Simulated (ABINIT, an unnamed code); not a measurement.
# NaCl (Fm-3m): G0W0 on several meshes in ABINIT, part 2 of 2

Wanted: mesh dependence and cost of G0W0 for NaCl (Fm-3m).

ABINIT 10.8.3.22 (patched build); PBE and many-body steps on it, plane waves. Known limits of the many-body steps: not at the basis limit; coarse k mesh.

So far. Step 4 (4×4×4): The gap on the mesh goes from 5.15 eV to 7.92 eV, a correction of +2.77 eV. Step 5 (Empty states on the mesh, 2×2×2 mesh, 41 bands): On this mesh the gap is 5.150 eV.

The database entry behind the starting cell differs from later determinations by our own check (an axis about 0.4 % short against later determinations), so it need not match the best structure at ambient conditions.

## Step 6: Screening, 2×2×2 mesh, 37 bands, screening to 114.3 eV

This step: RPA screening on PBE, plane waves, norm-conserving pseudopotentials.

run.abi

```
acell 3*1.0 Angstrom
rprim 
  0.000000000000 2.810000000000 2.810000000000
  2.810000000000 0.000000000000 2.810000000000
  2.810000000000 2.810000000000 0.000000000000
ntypat 2
znucl 11 17
natom 2
typat 1 2
xred 
  0.000000000000 0.000000000000 0.000000000000
  0.500000000000 0.500000000000 0.500000000000
pp_dirpath "pseudos"
pseudos "Na.upf, Cl.upf"
ecut 38
ngkpt 2 2 2
nshiftk 1
shiftk 0 0 0
kptopt 1
chksymbreak 0
istwfk *1
occopt 1
irdwfk 1
optdriver 3
nband 37
ecuteps 4.2
inclvkb 2
awtr 1
symchi 1
indata_prefix "in"
outdata_prefix "out"
tmpdata_prefix "tmp"
```

Run with:

```sh
> abinit run.abi > log
```

Numbers of over 12 decimals in the logs are rounded to 6 here.

The log of the run:

```text
.Version 10.8.3.22 of ABINIT. v10.8.2 released Aug 2026.

 Symmetries : space group Fm -3 m (#225); Bravais cF (face-center cubic)
[... echo of the input left out ...]
== DATASET  1 ==================================================================
-   mpi_nproc: 1, omp_nthreads: -1 (-1 if OMP is not activated)

--- !DatasetInfo
iteration_state: {dtset: 1, }
dimensions: {natom: 2, nkpt: 3, mband: 37, nsppol: 1, nspinor: 1, nspden: 1, mpw: 3383, }
cutoff_energies: {ecut:  38.0, pawecutdg:  -1.0, }
electrons: {nelect:   1.60000000E+01, charge:   0.00000000E+00, occopt:   1.00000000E+00, tsmear:   1.00000000E-02, }

 SCREENING: Calculation of the susceptibility and dielectric matrices

 Based on a program developped by R.W. Godby, V. Olevano, G. Onida, and L. Reining.
 Incorporated in ABINIT by V. Olevano, G.-M. Rignanese, and M. Torrent.
.Using double precision arithmetic ; gwpc =  8

[... cell and pseudopotentials left out ...]
--------------------------------------------------------------------------------

 ==== K-mesh for the wavefunctions ====
 Number of points in the irreducible wedge :     3
[... list of points left out ...]
 Together with 48 symmetry operations and time-reversal symmetry
 yields     8 points in the full Brillouin Zone.

 ==== Q-mesh for the screening function ====
 Number of points in the irreducible wedge :     3
[... list of points left out ...]
 Together with 48 symmetry operations and time-reversal symmetry
 yields     8 points in the full Brillouin Zone.

 setmesh: FFT mesh size selected  =    27x   27x   27
          total number of points  =        19683

 vcoul_init : cutoff-mode = AUXILIARY_FUNCTION
 q-points for optical limit:   1
     1)      0.000010    0.000020    0.000030

- screening: taking advantage of time-reversal symmetry
- Maximum band index for partially occupied states nbvw = 8
- Remaining bands to be divided among processors   nbcw = 29
- Number of bands treated by each node ~29

 Number of electrons calculated from density =   16.0000; Expected =   16.0000
 average of density, n =  0.053429
 r_s =    1.6471
 omega_plasma =   22.2968 [eV]

 calculating chi0 at frequencies [eV] :
  1    0.000000E+00    0.000000E+00
  2    0.000000E+00    2.229681E+01

--------------------------------------------------------------------------------
  q-point number  1        q = ( 0.000000, 0.000000, 0.000000) [r.l.u.]
--------------------------------------------------------------------------------
[... chi0 elements left out ...]
 For q-point:  0.000010 0.000020 0.000030
  dielectric constant =   2.9770
  dielectric constant without local fields =   3.4503

  Average fulfillment of the sum rule on Im[epsilon] for q-point    1 :     35.57  [%]
[... wings left out ...]
  q-point number  2        q = ( 0.500000, 0.000000, 0.000000) [r.l.u.]
--------------------------------------------------------------------------------
[... chi0 elements left out ...]
  Average fulfillment of the sum rule on Im[epsilon] for q-point    2 :     43.92  [%]

 [... 1 further q-points ...]
```

Numbers from this step:

* ε∞ with local fields, on this mesh, along the program's q direction: 2.977
* the same without local fields: 3.450
* plasma frequency: 22.30 eV
* plane waves in the screening matrix: 113

## Step 7: 2×2×2

This step: G0W0 on PBE, plane waves, norm-conserving pseudopotentials.

run.abi: that of step 6 with these lines changed.

```diff
@@ -23,8 +23,15 @@
 irdwfk 1
-optdriver 3
+optdriver 4
 nband 37
+gwcalctyp 0
+ecutsigx 38
+symsigma 1
+nkptgw 1
+kptgw 
+  0.0000000000 0.0000000000 0.0000000000
+bdgw 
+  6 12
 ecuteps 4.2
-inclvkb 2
-awtr 1
-symchi 1
+irdscr 1
+ppmodel 1
 indata_prefix "in"
```

Run with:

```sh
> abinit run.abi > log
```

The log of the run:

```text
.Version 10.8.3.22 of ABINIT. v10.8.2 released Aug 2026.

 Symmetries : space group Fm -3 m (#225); Bravais cF (face-center cubic)
[... echo of the input left out ...]
== DATASET  1 ==================================================================
-   mpi_nproc: 1, omp_nthreads: -1 (-1 if OMP is not activated)

--- !DatasetInfo
iteration_state: {dtset: 1, }
dimensions: {natom: 2, nkpt: 3, mband: 37, nsppol: 1, nspinor: 1, nspden: 1, mpw: 3383, }
cutoff_energies: {ecut:  38.0, pawecutdg:  -1.0, }
electrons: {nelect:   1.60000000E+01, charge:   0.00000000E+00, occopt:   1.00000000E+00, tsmear:   1.00000000E-02, }

 SIGMA: Calculation of the GW corrections

 Based on a program developped by R.W. Godby, V. Olevano, G. Onida, and L. Reining.
 Incorporated in ABINIT by V. Olevano, G.-M. Rignanese, and M. Torrent.
.Using double precision arithmetic ; gwpc =  8

[... cell and pseudopotentials left out ...]
--------------------------------------------------------------------------------

 ==== K-mesh for the wavefunctions ====
 Number of points in the irreducible wedge :     3
[... list of points left out ...]
 Together with 48 symmetry operations and time-reversal symmetry
 yields     8 points in the full Brillouin Zone.

 ==== Q-mesh for screening function ====
 Number of points in the irreducible wedge :     3
[... list of points left out ...]
 Together with 48 symmetry operations and time-reversal symmetry
 yields     8 points in the full Brillouin Zone.

 vcoul_init : cutoff-mode = AUXILIARY_FUNCTION
 q-points for optical limit:   1
     1)      0.000010    0.000020    0.000030
 setmesh: FFT mesh size selected  =    45x   45x   45
          total number of points  =        91125

 Number of electrons calculated from density =   16.0000; Expected =   16.0000
[...]
number of q-points in BZ                            8
 number of frequencies for dSigma/dE                 9
 frequency step for dSigma/dE [eV]                0.25
 number of omega for Sigma on real axis              0
 max omega for Sigma on real axis  [eV]           0.00
 zcut for avoiding poles [eV]                     0.10

 EPSILON^-1 parameters (SCR file):
 dimension of the eps^-1 matrix on file            113
 dimension of the eps^-1 matrix used               113
 number of plane-waves for wavefunctions          3383
 number of bands                                    37
 number of q-points in IBZ                           3
 number of frequencies                               2
 number of real frequencies                          1
 number of imag frequencies                          1

 matrix elements of self-energy operator (all in [eV])

 Perturbative Calculation

--- !SelfEnergy_ee
iteration_state: {dtset: 1, }
kpoint     : [   0.000,    0.000,    0.000, ]
spin       : 1
KS_gap     :    5.150
QP_gap     :    7.608
Delta_QP_KS:    2.459
data: !SigmaeeData |
     Band     E0 <VxcDFT>   SigX SigC(E0)      Z dSigC/dE  Sig(E)    E-E0       E
        6  -0.539 -14.531 -18.517   2.480   0.818  -0.222 -15.763  -1.233  -1.771
        7  -0.539 -14.531 -18.517   2.480   0.818  -0.222 -15.763  -1.233  -1.771
        8  -0.539 -14.531 -18.517   2.480   0.818  -0.222 -15.763  -1.233  -1.771
        9   4.611  -8.072  -3.748  -2.900   0.861  -0.161  -6.846   1.226   5.837
       10  10.523  -8.308  -3.446  -2.853   0.858  -0.166  -6.584   1.724  12.247
       11  10.523  -8.308  -3.446  -2.853   0.858  -0.166  -6.584   1.724  12.247
       12  10.523  -8.308  -3.446  -2.853   0.858  -0.166  -6.584   1.724  12.247

== END DATASET(S) ==============================================================
================================================================================

 -outvars: echo values of variables after computation  --------
           etotal      0.0000000000E+00
            nband          37
             nkpt           3
          spgroup         225
 [... the other variables as echoed above ...]

 Calculation completed.
```

This step gave:

```
G0W0 gap on the points computed              : 7.608 eV
starting gap on the mesh                     : 5.150 eV
k of the valence top                         : 0, 0, 0
k of the conduction bottom                   : 0, 0, 0
Z at the valence top                         : 0.818
Z at the conduction bottom                   : 0.861
least direct G0W0 gap on the computed points : 7.608 eV
```

Against G0W0 in ABINIT (4×4×4 mesh, 37 bands, screening to 114.3 eV, Godby-Needs plasmon pole), the gap moves by −0.309 eV.

## Step 8: The runs together

```
  run   mesh  bands  screening cutoff (eV)  DFT gap (eV)  gap on the mesh (eV)  direct (eV)  ε∞ used
4×4×4  4×4×4     37                  114.3         5.150                 7.917        7.917     2.36
2×2×2  2×2×2     37                  114.3         5.150                 7.608        7.608     2.98
```

## Step 9: Outcome

```yaml
4x4x4: 7.917 eV
2x2x2: 7.608 eV
known_limits: not at the basis limit; coarse k mesh
```

What this shows: 2×2×2: −0.309 eV against 4×4×4. Bands and cutoff are finite, so the gap is not at the basis limit. The miss can reach some tenths of an eV and take either sign; the mesh is an error of its own. In the G0W0 runs levels were corrected at 1 k point alone, so a gap called «on the mesh» is the least over those, and an edge elsewhere would be missed. The 4×4×4 mesh is coarse for this cell, which bears on the long-range parts of exchange and screening.

[Paths, hosts, dates, memory and timing lines, banners, echoed tables and standing remarks are left out of the program output.]

[Logs are printed without paths, hosts, clocks, repeated set-up lines and the standing remarks that a program may print on its own settings, such as how far it seeks lower states.]

[Runs of the session that timed out or met a known fault of the program may be left out.]

[Hosts, paths, dates, database ids (printed as entryN), source tags and the programs' standing remarks are cut or masked in the printed files.]

[G0W0 gaps are taken among the corrected bands and points alone; a level outside them can change the order at an edge.]

[Where the unnamed code stands beside ABINIT at settings called matched, ABINIT's density can come from a denser mesh and the files from another edition; pairs whose starting gaps differed by over 0.03 eV were left out, so agreement reads better than it is.]
